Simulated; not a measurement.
# Li2HfF6 (P-31m): least direct gap against volume

The cell of Li2HfF6 (P-31m) is scaled evenly and the response computed anew at each volume, on one mesh. The atoms keep their fractional positions.

The structure is trigonal, space group P-31m (No. 162). The conventional cell has a = 4.975 Å, b = 4.975 Å, c = 4.645 Å, α = 90.00°, β = 90.00°, γ = 120.00°. Around Hf on site a lie 6 F at 2.02 Å. Around F on site k lie 1 Hf at 2.02 Å and 2 Li at 2.02 Å. Around Li on site d lie 6 F at 2.02 Å.

Method: r2SCAN, independent particles, k-mesh 6×6×5 with interpolation inside its cells, Gaussian parameter 0.1 eV.

Launch of the response step: `dft run input.yaml --threads 4 --pin off --max-ram 8192MiB --backend cpu --events-out ev --progress --plain --runs-dir out`. The series took 16.7 min in all, on 4 threads of AMD EPYC (Zen 3), with other jobs on the host.

| V/V₀ | V (Å³, primitive cell) | least direct gap (eV) |
| --- | --- | --- |
| 0.94 | 93.58 | 8.813 |
| 0.96 | 95.57 | 8.665 |
| 0.98 | 97.56 | 8.520 |
| 1.00 | 99.55 | 8.378 |
| 1.02 | 101.54 | 8.239 |
| 1.04 | 103.54 | ? |
| 1.06 | 105.53 | 7.968 |

For small changes the quantity should be close to linear in ln V.

Working, on the rows shown:

| x = ln(V/V₀) | y = least direct gap |
| --- | --- |
| -0.0618754 | 8.813 |
| -0.040822 | 8.665 |
| -0.0202027 | 8.52 |
| 0 | 8.378 |
| 0.0198026 | 8.239 |
| 0.0582689 | 7.968 |

Means: x̄ = -0.0074714, ȳ = 8.4305. Σ(x − x̄)(y − ȳ) = -0.06579, Σ(x − x̄)² = 0.009356. Slope = -0.06579 / 0.009356 = -7.032; intercept = ȳ − slope · x̄ = 8.378. The line misses the rows shown by at most 0.00029 eV.

Problem. What does the fit predict for the withheld row, and how well does it do?

Solution. At x = 0.039221 the line gives y = 8.1022 eV. The run gave 8.102 eV, so the interpolation holds to the digits printed.

Between the rows on either side of x = 0 the slope is (8.239 − 8.52) / (0.019803 − (-0.020203)) = -7.024. That is a volume deformation potential of -7.0 eV: the least direct gap on this mesh widens by 70 meV for each per cent of compression. r2SCAN gaps are as a rule too small. Spin-orbit coupling is left out.
